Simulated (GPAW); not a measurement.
Records of electronic-structure calculations.

```cif
data_naf
_symmetry_space_group_name_H-M 'Fm-3m'
_symmetry_Int_Tables_number 225
_cell_length_a 4.6400
_cell_length_b 4.6400
_cell_length_c 4.6400
_cell_angle_alpha 90.000
_cell_angle_beta 90.000
_cell_angle_gamma 90.000
_cell_volume 99.90
loop_
_atom_site_label
_atom_site_type_symbol
_atom_site_symmetry_multiplicity
_atom_site_Wyckoff_symbol
_atom_site_fract_x
_atom_site_fract_y
_atom_site_fract_z
_atom_site_occupancy
Na1 Na 4 a 0.00000 0.00000 0.00000 1
F1 F 4 b 0.50000 0.00000 0.00000 1
_calc_subject 'Optical response of NaF (Villiaumite)'
_calc_method 'DFT, PBE, plane-wave PAW (GPAW data sets), scalar-relativistic, RPA, optical limit (and 2 further levels or steps)'
_calc_program 'GPAW 26.7.0'
_calc_settings_of_one_run 'response mesh 13×13×13, line width 0.2 eV, local field cutoff 60 eV, cutoff 500 eV, RPA kernel'
_calc_cost '3 runs, 42 s in all on 1 thread of Arm Neoverse V1, shared host (the runs of this entry)'
_calc_notes 'In this version of GPAW the matrix elements of the optical limit are incomplete, which can lower ε − 1 by up to a tenth where first-row anions or d states rule, and shift it by more in d metals. Excitons and phonon-assisted transitions are missing; PBE gaps are as a rule too small, which pulls the onset down and ε∞ up. Distinct maxima of Im ε, read by a parabola through the highest points, lie at 9.51 eV (0.82), 11.26 eV (0.98), 13.99 eV (1.5) and 20.39 eV (1.0).'
_calc_electronic_dielectric_constant_eps_infinity_mean_over_x_y_and_z_by_symmetry_where_fewer_were_run_rpa '1.76'
_calc_main_peak_of_im_epsilon_first_axis '14.0 eV'
```

[Machine, clock and banner lines and Python warnings are left out of the logs.]

[Logs are printed without paths, hosts, clocks, repeated set-up lines and the standing remarks that a program may print on its own settings, such as how far it seeks lower states.]

[Hosts, paths, dates, database ids (printed as entryN), source tags and the programs' standing remarks are cut or masked in the printed files.]
